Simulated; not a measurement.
# Calculated records

### Lattice dynamics of YAs (Fm-3m)

The structure is cubic, space group Fm-3m (No. 225). Conventional cell: a = 5.748 Å, b = 5.748 Å, c = 5.748 Å, α = 90.00°, β = 90.00°, γ = 90.00°. Y has 6 As at 2.87 Å nearest. As has 6 Y at 2.87 Å nearest. Farther neighbours are not listed.

```xyz
2
Lattice="0.0000 2.8741 2.8741 2.8741 0.0000 2.8741 2.8741 2.8741 0.0000" Properties=species:S:1:pos:R:3 pbc="T T T"
Y     2.8741    2.8741    2.8741
As    0.0000    0.0000    0.0000
```

```yaml
method: DFT PBEsol, scalar-relativistic, plane waves, PAW; PAW set soft_1
program: unnamed code
settings_of_one_run: cutoff 420 eV, 12×12×12 k-mesh, 4×4×4 q-mesh, Methfessel-Paxton occupations, smearing width 0.2 eV, PAW set soft 1
cost: 4 runs, 4.6 min in all on 4 threads of Arm Neoverse V2, shared host (the runs of this entry)
notes: The database entry behind the starting cell differs from later determinations by our own check (about 0.4 % long). With no gap, or one that is small against the smearing, the frequencies hang on the k mesh and the smearing, most of all near Kohn anomalies. The PAW files were made for PBE and serve the other functionals too. These are harmonic frequencies at zero temperature: anharmonic shifts, linewidths and thermal expansion are left out.
space_group_after_relaxation_within_0p01_a: Fm-3m
volume_per_atom: 23.7 Å³
electronic_character: no gap on this mesh
highest_optical_mode_at_the_zone_centre_no_lo_to_term: 189 cm⁻¹
lowest_optical_zone_centre_mode: 189 cm⁻¹
lowest_mode_on_the_q_mesh_acoustic_modes_at_gamma_apart: 65.5 cm⁻¹
highest_frequency_on_the_path_or_at_a_solved_wavevector: 228 cm⁻¹
zero_point_energy_per_atom: 28.8 meV
heat_capacity_at_300_k: 23.8 J/(mol atoms K)
vibrational_entropy_at_300_k: 34.2 J/(mol atoms K)
debye_temperature_second_moment: 298 K
imaginary_modes_on_the_4x4x4_q_mesh: none
```

The structure is a minimum as far as tested: no mode is imaginary at the 8 irreducible wavevectors of the 4×4×4 mesh, and the softest away from the acoustic zeros lies at 65 cm⁻¹. The optical modes at Γ form one degenerate level at 189 cm⁻¹.

[Logs are printed without paths, hosts, clocks, repeated set-up lines and the standing remarks that a program may print on its own settings, such as how far it seeks lower states.]

[Hosts, paths, dates, database ids (printed as entryN), source tags and the programs' standing remarks are cut or masked in the printed files.]
